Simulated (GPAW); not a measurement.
# The (110) face of bcc Ba (4-atom slab): surface electronic structure, part 3 of 3

Wanted: the bands by layer, the work function or ionisation potential, and valence spectra of the (110) face of bcc Ba (4-atom slab). Spin–orbit coupling is left out of the bands unless a step names it.

GPAW 26.7.0; DFT, PBEsol, PAW datasets of GPAW, plane waves, scalar-relativistic.

So far, work function, upper face (eV): step 2 (relaxing the atoms) 2.43; step 3 (bands by layer) 2.44.

**4. Other settings**

This step: DFT, PBEsol, PAW datasets of GPAW, plane waves, scalar-relativistic; changed: occupations = "marzari-vanderbilt", width = 0.2, mixer = [0.02, 5, 100] (GPAW 26.7.0).

Other settings are tried.

Input file run.py:

```python
import json
import numpy as np
from ase import Atoms
from ase.parallel import paropen
from gpaw import GPAW, PW, FermiDirac, Mixer, MixerDif, setup_paths

setup_paths.insert(0, '.')
atoms = Atoms(['Ba', 'Ba', 'Ba', 'Ba'],
              cell=[[4.341385, 0.0, 0.0], [-5.788514, 4.093097, 0.0], [0.0, 0.0, 26.634179]],
              scaled_positions=[[0.0, 0.0, 0.692054], [0.0, 0.5, 0.566545], [0.0, 0.0, 0.433455], [0.0, 0.5, 0.307933]],
              pbc=(True, True, True))
params = dict(mode=PW(420),
              xc='PBEsol',
              kpts={'size': (14, 14, 1), 'gamma': True},
              occupations={'name': 'marzari-vanderbilt', 'width': 0.2},
              nbands=-14,
              maxiter=200,
              txt='gs.txt',
              mixer=Mixer(0.02, 5, 100))
atoms.calc = calc = GPAW(**params)
atoms.get_potential_energy()
ef = calc.get_fermi_level()
nk, ns = len(calc.get_ibz_k_points()), calc.get_number_of_spins()
out = dict(free=atoms.get_potential_energy(force_consistent=True), ef=ef, nel=calc.get_number_of_electrons(), cell=atoms.cell[:], frac=atoms.get_scaled_positions(wrap=False),
           eig=[[calc.get_eigenvalues(k, s) for k in range(nk)] for s in range(ns)], forces=atoms.get_forces(apply_constraint=False))
out['v'] = calc.get_electrostatic_potential().mean(axis=(0, 1))
dos = calc.dos(shift_fermi_level=False)
e = ef + np.arange(-30, 12, 0.05)
out['e'], out['dos'] = e - ef, dos.raw_dos(e, width=0.15)
with paropen('out.json', 'w') as f:
    json.dump(out, f, default=lambda a: a.tolist())
```

Started as:

```console
gpaw-setup -f PBEsol Ba > setup.log
OMP_NUM_THREADS=1 mpirun -n 4 gpaw python run.py > run.log
```

Numbers of over 12 decimals in the logs are rounded to 6 here.

What it wrote:

```text
__  _  _
 | _ |_)|_||  |
 |__||  | ||/\| - 26.7.0

units:  Angstrom and eV
cores:  4
OpenMP: True

Versions:

Paths:

Git-hashes:

OMP_NUM_THREADS: 1

Environment variables:
  GPAW_CPUPY:          False
  GPAW_DEBUG:          False
  GPAW_MPI_BACKEND:    cgpaw
  GPAW_MPI_OPTIONS:    None
  GPAW_NO_C_EXTENSION: False
  GPAW_NO_GPU_MPI:     False
  GPAW_TRACE:          False
  GPAW_USE_GPUS:       False

Input parameters:
  mode=PW(ecut=420.0),
  kpts=MonkhorstPack(size=(14, 14, 1), gamma=True),
  maxiter=200,
  mixer=Pulay(name='pulay', nmaxold=5, beta=0.02, weight=100, sigma=0.015, g_ss=None),
  nbands=-14,
  occupations=Occupations(name='marzari-vanderbilt', width=0.2),
  xc=XC(name='PBEsol')

Diagonalizing LCAO Hamiltonian
Converting LCAO to pw mode

              Ba

         Ba

              Ba

         Ba

Atoms  # Å, Bohr magnetons
|   | symbol |         x |        y |         z |    initial magnetic moments |
|---|--------|-----------|----------|-----------|-----------------------------|
| 0 |     Ba |  0.000000 | 0.000000 | 18.432290 | ( 0.0000,  0.0000,  0.0000) |
| 1 |     Ba | -2.894257 | 2.046549 | 15.089461 | ( 0.0000,  0.0000,  0.0000) |
| 2 |     Ba |  0.000000 | 0.000000 | 11.544718 | ( 0.0000,  0.0000,  0.0000) |
| 3 |     Ba | -2.894257 | 2.046549 |  8.201543 | ( 0.0000,  0.0000,  0.0000) |

Unit cell  # Å
| periodic |         x |        y |         z |   lengths |     angles |
|----------|-----------|----------|-----------|-----------|------------|
|      yes |  4.341385 | 0.000000 |  0.000000 |  4.341385 |  90.000000 |
|      yes | -5.788514 | 4.093097 |  0.000000 |  7.089453 |  90.000000 |
|      yes |  0.000000 | 0.000000 | 26.634179 | 26.634179 | 144.735614 |

Number of symmetries: 2
Symmetry operations  # r_c * U_cc + t_c -> r_c
|   | kind |            matrix            |
|---|------|------------------------------|
| 0 |  E   |  1, 0, 0,  0, 1, 0,  0, 0, 1 |
| 1 |  C2  | -1, 0, 0,  0,-1, 0,  0, 0, 1 |

BZ-sampling:
  Number of BZ points: 196
  Number of IBZ points: 100

  Monkhorst-Pack size: [14, 14, 1]
  Monkhorst-Pack shift: [0.035714, 0.035714, 0.0]

K-points  # in reciprocal-cell coordinates
|     |                                coordinates |     weight |
|-----|--------------------------------------------|------------|
|   0 | (  0.00000000,   0.00000000,   0.00000000) | 0.00510204 |
|   1 | (  0.00000000,   0.07142857,   0.00000000) | 0.01020408 |
|   2 | (  0.00000000,   0.14285714,   0.00000000) | 0.01020408 |
|   3 | (  0.00000000,   0.21428571,   0.00000000) | 0.01020408 |
|   4 | (  0.00000000,   0.28571429,   0.00000000) | 0.01020408 |
|   5 | (  0.00000000,   0.35714286,   0.00000000) | 0.01020408 |
|   6 | (  0.00000000,   0.42857143,   0.00000000) | 0.01020408 |
|   7 | (  0.00000000,   0.50000000,   0.00000000) | 0.00510204 |
|   8 | (  0.07142857,  -0.42857143,   0.00000000) | 0.01020408 |
|   9 | (  0.07142857,  -0.35714286,   0.00000000) | 0.01020408 |
| ... |                                            |            |
|  99 | (  0.50000000,   0.50000000,   0.00000000) | 0.00510204 |

Plane wave coefficients: 9283
Cutoff: 420.0 eV

Spin-components: 1 (collinear spins)
Bands:           34
Projectors:      24
Spin-degeneracy: 2
Datatype:        complex128

  Storage: CPU
  Wave functions: 504_995_200 bytes (126_248_800 per core)
  Projectors: 282_203_200 bytes (70_550_800 per core)

Parallelization:
  kpt:    4
  domain: 1
  band:   1

Density:
  Valence electrons: 40.0
  Components: 1
  Grid points: [ 21  35 126]
  Charge: 0.0  # |e|

Potential:
  Grid points: [ 21  35 126]

species:
  Ba:
    name:    Barium
    Z:       56.0
    valence: 10
    core:    46
    charge:  0.0  # [|e|]
    compensation charges:
      type: gauss
      rc: 0.37  # [Å]
      lmax: 2
    cutoffs:
      filter: 2.06  # [Å]
      core: 2.33  # [Å]
    projectors
    | kind |    occ | energy [eV] | rcut [Å] |
    |------|--------|-------------|----------|
    |   5s |  2.000 |     -33.673 |    1.164 |
    |   6s |  2.000 |      -3.245 |    1.164 |
    |   5p |  6.000 |     -18.749 |    1.164 |
    |    p |        |       0.000 |    1.164 |
    |    d |        |       0.000 |    1.164 |
    |    d |        |      27.211 |    1.164 |

    Using partial waves for Ba as LCAO basis

Reference energy: -884762.912108  # eV

eigensolver:
  PPCG
  Converge bands: occupied
  niter=2

density mixing:
  Pulay-Mixer
  Linear mixing parameters: 0.02
  Old densities: 5
  Fourier metric: weight=100, sigma=0.015

occupation numbers:
  Marzari-Vanderbilt:
    width: 0.2000  # eV

poisson solver:
  ecut: 3360.0  # eV

xc functional:
  name: PBEsol with 2 nearest neighbor stencil

Initialization done in: 5.464 s

convergence criteria:
- Maximum [total energy] change in last 3 cyles: 0.0005 eV / valence electron
- Maximum integral of absolute [dens]ity change: 0.0001 electrons / valence electron
- Maximum integral of absolute [eigenst]ate change: 4e-08 eV^2 / valence electron
maximum number of iterations: 200

SCF iterations
|iter     |     time |      energy | eigst |  dens |
|---------|----------|-------------|-------|-------|
|iter:   1|       0s |   -6.936204 | +0.25 |       |
|iter:   2|      19s |   -8.140011 | -0.78 | -1.19 |
|iter:   3|      38s |   -8.542418 | -1.35 | -1.15 |
|iter:   4|      56s |   -8.424199 | -2.32 | -1.12 |
|iter:   5|      74s |   -7.956696 | -2.46 | -1.15 |
|iter:   6|      92s |   -7.769009 | -2.99 | -1.33 |
|iter:   7|     110s |   -7.718643 | -2.72 | -1.46 |
|iter:   8|     129s |   -7.648398 | -3.54 | -1.51 |
|iter:   9|     153s |   -7.620210 | -3.12 | -1.64 |
|iter:  10|     174s |   -7.596251 | -3.60 | -1.78 |
|iter:  11|     194s |   -7.596275 | -5.21 | -2.05 |
|iter:  12|     215s |   -7.595728c| -4.88 | -2.07 |
|iter:  13|     236s |   -7.595863c| -4.94 | -2.15 |
|iter:  14|     256s |   -7.597078c| -4.64 | -2.24 |
|iter:  15|     276s |   -7.597035c| -6.15 | -2.74 |
|iter:  16|     295s |   -7.597032c| -6.05 | -2.75 |
|iter:  17|     316s |   -7.597043c| -6.84 | -2.82 |
|iter:  18|     337s |   -7.597144c| -6.15 | -2.86 |
|iter:  19|     358s |   -7.597209c| -6.33 | -3.19 |
|iter:  20|     379s |   -7.597203c| -7.64c| -3.47 |
|iter:  21|     399s |   -7.597189c| -7.26 | -3.51 |
|iter:  22|     408s |   -7.597187c| -7.46c| -3.57 |
|iter:  23|     429s |   -7.597188c| -7.10 | -3.59 |
|iter:  24|     439s |   -7.597188c| -7.63c| -3.89 |
|iter:  25|     451s |   -7.597186c| -7.78c| -3.97 |
|iter:  26|     461s |   -7.597186c| -8.35c| -4.01c|

Converged in 26 steps
SCF loop duration: 478.114 s (18.389 s/step)
Energy contributions relative to reference atoms: (reference = -884762.912108)

Energy contributions:
  Kinetic:           0.310458
  Coulomb:           7.476485
  Zero:             -0.386284
  External:          0.000000
  Xc:              -15.021138
  Entropy:           0.023293
  Spinorbit:         0.000000
  ----------------------------
  Free energy:      -7.597186
  Extrapolated:     -7.597186

dipole moment: (-35.058061, -49.579602, 0.000004)  # |e|*Ang

Fermi level: 1.567
Eigenvalues  # (at kpt = [0.000, 0.000, 0.000])
| band index |      eig [eV] | occ [0-2] |
|------------|---------------|-----------|
|          0 |       -27.574 |     2.000 |
|        ... |               |           |
|         12 |       -12.230 |     2.000 |
|         13 |       -12.167 |     2.000 |
|         14 |       -12.128 |     2.000 |
|         15 |       -12.126 |     2.000 |
|         16 |        -1.034 |     2.000 |
|         17 |        -0.593 |     2.000 |
|         18 |         0.068 |     2.000 |
|         19 |         0.549 |     2.000 |
|         20 |         2.012 |     0.000 |
|         21 |         2.014 |     0.000 |
|         22 |         2.226 |     0.000 |
|         23 |         2.366 |     0.000 |
|         24 |         2.771 |     0.000 |
|         25 |         2.875 |     0.000 |
|         26 |         3.080 |     0.000 |
|         27 |         3.308 |     0.000 |
|        ... |               |           |
|         33 |         4.411 |     0.000 |

No gap
No difference between direct/indirect transitions

Forces  # eV/Ang
|       x |       y |        z |
|---------|---------|----------|
| 0.00000 | 0.00000 |  0.02467 |  # Ba   0
| 0.00000 | 0.00000 | -0.09766 |  # Ba   1
| 0.00000 | 0.00000 |  0.09740 |  # Ba   2
| 0.00000 | 0.00000 | -0.02437 |  # Ba   3

Force computation time: 0.948  # s
```

It took 8.1 min on 4 MPI ranks of Intel Xeon Platinum 8259CL at 2.50GHz (Skylake/Cascade Lake), shared host.

The run finished with changed settings (occupations = "marzari-vanderbilt", width = 0.2 and mixer = [0.02, 5, 100]); it serves as a test.

The two runs compared:

```
                               quantity  this run  sound run  difference
                       free energy (eV)   -7.5972    -7.6281      0.0309
                      Fermi energy (eV)    1.5671     1.5719    -0.00476
         work function, upper face (eV)    2.4368     2.4362      6.0e-4
         work function, lower face (eV)    2.4368     2.4362      6.0e-4
DOS at the Fermi level (states/eV/cell)     5.229      5.146      0.0830
```

One result that differs is the free energy, -7.60 eV against -7.63 eV.

**5. Results**

```json
{
 "work function": "2.44 eV"
}
```

What this shows: The Fermi level of the (110) face of bcc Ba (4-atom slab) lies 2.44 eV below the vacuum. Small or evenly spaced maxima in the DOS and spectra can be ripples of the k-mesh or the slab's few quantum-well levels. Spin–orbit coupling is left out, which matters for the heavy atoms here. The slab's own atoms span 10.2 Å, so bulk bands appear as a few quantum-well levels, and states of the two faces can mix.

[Logs are printed without paths, hosts, clocks, repeated set-up lines and the standing remarks that a program may print on its own settings, such as how far it seeks lower states.]

[Hosts, paths, dates, database ids (printed as entryN), source tags and the programs' standing remarks are cut or masked in the printed files.]

[Maps of the electrostatic potential energy from the unnamed code leave out the sawtooth potential of an applied field or a dipole correction, so their vacuum need not be flat; work functions include it.]
